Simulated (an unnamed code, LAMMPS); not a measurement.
## Ionic liquid triethylsulfonium TFSI- with water at 300 K (120 atoms): a reference run and its variants

Density of this cell: 1.62 g/cm³. The cell holds 120 atoms: 24 C, 9 S, 51 H, 3 N, 15 O and 18 F. Cell: a = 10.861 Å, b = 10.861 Å, c = 10.861 Å, α = 90.0°, β = 90.0°, γ = 90.0°. 3 triethylsulfonium, 3 TFSI-, 3 H2O placed at random, at 1.62 g/cm³; overlaps pushed apart, then 10 ps at 700 K with MMFF94 bonds, angles, torsions, charges and radii (Halgren, J. Comput. Chem. 17, 490 (1996)) in harmonic and 12-6 forms; SPC/E water (Berendsen, Grigera and Straatsma, J. Phys. Chem. 91, 6269 (1987)); charges of ions scaled by 0.8. Snapshot after 30 ps at 300 K and fixed volume.

Geometry: as built.

Reference run: Kohn-Sham DFT, PBE+D4, PAW (set soft_2), plane waves (unnamed code), cutoff 420 eV, Γ point, fixed occupations.

| Item | Value |
| --- | --- |
| r.m.s. force component | 0.8828 eV/Å |
| pressure | 1.948 GPa |
| gap (highest filled to lowest empty level) | 3.364 eV |
| SCF cycles | 10 |
| time | 18 s on 4 threads of Arm Neoverse V2, shared host |

Variants, in no order:
A. cutoff 500 eV
B. charge -1 (smearing 0.025 eV, spin polarised)
C. support functions medium
D. k-mesh 2×2×2

Q: Order the variants from the smallest to the largest r.m.s. change of the forces.

D, A, C, B.

```csv
variant,"Δ force, r.m.s. (meV/Å)",share of r.m.s. force (%)
D. k-mesh 2×2×2,2.16,0.244
A. cutoff 500 eV,3.73,0.422
C. support functions medium,6.02,0.682
"B. charge -1 (smearing 0.025 eV, spin polarised)",179,20.3
```

[Logs are printed without paths, hosts, clocks, repeated set-up lines and the standing remarks that a program may print on its own settings, such as how far it seeks lower states.]

[Hosts, paths, dates, database ids (printed as entryN), source tags and the programs' standing remarks are cut or masked in the printed files.]

[The MMFF94 radii named for the starting cell were scaled by 0.96; in molecules described by MMFF94, hydrogen bound to N, O or S took a small fixed 12-6 site in their place.]
